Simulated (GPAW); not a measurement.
**How the form of the self-energy moves the gap of VBiO4 (Dreyerite)**

Aim: compare treatments of exchange, screening and correlation for the gap of VBiO4 (Dreyerite).

Method: LDA and many-body steps on it, plane waves, in GPAW 26.7.0.

This is a report of a sequence of runs, with most program output left out.

## 1. The structure

Symmetry: I4_1/amd, No. 141, tetragonal system. The conventional cell has a = 7.303 Å, b = 7.303 Å, c = 6.584 Å, α = 90.00°, β = 90.00°, γ = 90.00°. Nearest to V lie 4 O at 1.70 Å. Bi has 8 O at 2.41 to 2.55 Å nearest. Nearest to O lie 1 V at 1.70 Å and 2 Bi at 2.41 to 2.55 Å. Farther neighbours and most contacts between anions are not listed.

Structure file:

```xyz
12
Lattice="-3.6515 3.6515 3.2920 3.6515 -3.6515 3.2920 3.6515 3.6515 -3.2920" Properties=species:S:1:pos:R:3 pbc="T T T"
V     0.0000    0.0000    3.2920
V     3.6515    0.0000    1.6460
Bi    0.0000    3.6515    1.6460
Bi    0.0000    0.0000    0.0000
O     3.6515    2.3516   -1.0995
O     4.9514    0.0000    0.5465
O     0.0000    1.2999    2.1925
O     2.3516    0.0000    0.5465
O     3.6515    1.2999    2.7455
O     1.2999    0.0000    4.3915
O     3.6515   -1.2999    2.7455
O     2.3516    3.6515    1.0995
```

The cell and positions come from the Crystallography Open Database and are kept as given unless a step says otherwise. Spin-orbit coupling is left out unless a step names it.

## 2. Empty states on the mesh, 4×4×4 mesh, 150 bands

This step: GPAW 26.7.0; DFT, LDA, plane waves, PAW.

The sums over transitions need many empty states on a uniform mesh; this step solves for them.

Contents of run.py:

```python
import json
import numpy as np
from gpaw.mpi import world
from gpaw import GPAW

calc = GPAW('gs.gpw').fixed_density(kpts={'size': (4, 4, 4), 'gamma': True},
    nbands=175,
    convergence={'bands': 150},
    txt='nscf.txt')
calc.write('full.gpw', mode='all')
res = {}
kpts = calc.get_ibz_k_points()
res['kpts'] = kpts
res['eigenvalues'] = [calc.get_eigenvalues(kpt=k) for k in range(len(kpts))]
res['n_electrons'] = calc.get_number_of_electrons()

if world.rank == 0:
    with open('result.json', 'w') as f:
        json.dump(res, f, default=lambda x: x.tolist())
```

Launch:

```sh
$ mpirun -n 8 gpaw python run.py
```

Run time: 67 s. Hardware: 8 MPI ranks of Intel Xeon Platinum 8259CL at 2.50GHz (Skylake/Cascade Lake), shared host; peak memory 2.9 GiB; 8.9 min of CPU time.

Numbers from this step:

```yaml
gap: 2.841 eV
k_of_the_valence_top: 0.5, 0, 0.5
k_of_the_conduction_bottom: 0.5, 0, 0.5
least_direct_gap: 2.841 eV
k_points_computed: 13
lowest_point_of_the_top_converged_band_above_the_valence_top: 34.89 eV
```

On this mesh the gap is 2.841 eV.

## 3. G0W0, Godby-Needs plasmon pole

G0W0 replaces the xc potential by the self-energy, built once from these orbitals. Only a window of levels is corrected, while the sums run over the empty bands that the input names.

This step: G0W0 with a vertex from the rALDA kernel on LDA, plane waves, PAW.

Contents of run.py:

```python
import json
import numpy as np
from gpaw.mpi import world
from gpaw.response.g0w0 import G0W0

gw = G0W0('full.gpw',
    filename='gw',
    kpts=[0, 7],
    bands=(50, 54),
    ecut=50,
    nbands=140,
    integrate_gamma='WS',
    ppa=True,
    xc='rALDA',
    fxc_mode=None,
    fxc_modes=['GWP', 'GWS', 'GWG'],
    do_GW_too=True)
gw.calculate()
res = {mode: {k: v for k, v in r.items() if k != 'sigma_eskwn'}
       for mode, r in gw.all_results.items()}

if world.rank == 0:
    with open('result.json', 'w') as f:
        json.dump(res, f, default=lambda x: x.tolist())
```

Launch:

```sh
$ mpirun -n 8 gpaw python run.py
```

The job ended after 15 min (8 MPI ranks; peak memory 17 GiB).

Numbers from this step:

| Quantity | Value |
| --- | --- |
| gap with the vertex in the polarisability | 4.526 eV |
| gap with the vertex in the self-energy | 5.112 eV |
| gap with the vertex in both | 4.846 eV |
| G0W0 gap on the points computed | 4.817 eV |
| least direct G0W0 gap on the computed points | 4.817 eV |
| Z at the valence top | 0.7709 |
| Z at the conduction bottom | 0.7703 |
| starting gap on the mesh | 2.841 eV |
| k of the valence top | 0.5, 0, 0.5 |
| k of the conduction bottom | 0.5, 0, 0.5 |

The gap on the mesh goes from 2.84 eV to 4.82 eV, a correction of +1.98 eV.

## 4. G0W0 with rALDA vertex

Changes to run.py since step 3:

```diff
@@ -9,4 +9,4 @@
     bands=(50, 54),
-    ecut=50,
-    nbands=140,
+    ecut=30,
+    nbands=65,
     integrate_gamma='WS',
@@ -14,5 +14,3 @@
     xc='rALDA',
-    fxc_mode=None,
-    fxc_modes=['GWP', 'GWS', 'GWG'],
-    do_GW_too=True)
+    fxc_mode='GWG')
 gw.calculate()
```

Launch:

```sh
$ mpirun -n 8 gpaw python run.py
```

The job ended after 3.3 min (8 MPI ranks; peak memory 9.5 GiB; 27 min of CPU time).

This step gave:

```
quasiparticle gap on the points computed              : 5.713 eV
least direct quasiparticle gap on the computed points : 5.713 eV
Z at the valence top                                  : 0.7568
Z at the conduction bottom                            : 0.7468
starting gap on the mesh                              : 2.841 eV
k of the valence top                                  : 0.5, 0, 0.5
k of the conduction bottom                            : 0.5, 0, 0.5
```

Against G0W0 in GPAW (4×4×4 mesh, 140 bands, screening to 50 eV, Godby-Needs plasmon pole), the gap moves by +0.896 eV.

## 5. Side by side

Times are wall times on 8 MPI ranks of Intel Xeon Platinum 8259CL at 2.50GHz (Skylake/Cascade Lake), shared host, good to a factor of about two.

| run | mesh | bands | screening cutoff (eV) | DFT gap (eV) | gap on the mesh (eV) | direct (eV) | time |
| --- | --- | --- | --- | --- | --- | --- | --- |
| G0W0, Godby-Needs plasmon pole | 4×4×4 | 140 | 50 | 2.841 | 4.817 | 4.817 | 15 min |
| G0W0 with rALDA vertex | 4×4×4 | 65 | 30 | 2.841 | 5.713 | 5.713 | 3.3 min |

## 6. Results

| Property | Result |
| --- | --- |
| G0W0, Godby-Needs plasmon pole | 4.817 eV |
| G0W0 with rALDA vertex | 5.713 eV |
| known limits | not at the basis limit; no spin polarisation; no spin-orbit coupling |

What this shows: G0W0 with rALDA vertex: +0.896 eV against G0W0, Godby-Needs plasmon pole, at other bands or cutoff, so not like for like. With the rALDA kernel as a vertex the gap is 4.53 eV (in the polarisability), 5.11 eV (in the self-energy) and 4.85 eV (in both), against 4.82 eV without. Bands and cutoff are finite, so the gap is not at the basis limit. The miss can reach some tenths of an eV and take either sign; the mesh is an error of its own. These stock PAW sets were not made for GW. In the G0W0 runs levels were corrected at 2 k points alone, so a gap called «on the mesh» is the least over those, and an edge elsewhere would be missed. Mesh or cutoff lie under what a gap needs, so these runs test behaviour and cost; their gaps are not to be quoted. Where an edge is built on 6p states of lead, bismuth or thallium, scalar-relativistic gaps usually stand too wide, by a few tenths to over one eV. The runs have no spin polarisation. For a closed low-spin shell that is the natural state; where a d or f shell is open it is a constraint, and the gap is then not the crystal's own. The many-body steps are scalar-relativistic: spin-orbit coupling is not in them.

[Paths, hosts, dates, memory and timing lines, banners, echoed tables and standing remarks are left out of the program output.]

[Logs are printed without paths, hosts, clocks, repeated set-up lines and the standing remarks that a program may print on its own settings, such as how far it seeks lower states.]

[Runs of the session that timed out or met a known fault of the program may be left out.]

[Hosts, paths, dates, database ids (printed as entryN), source tags and the programs' standing remarks are cut or masked in the printed files.]
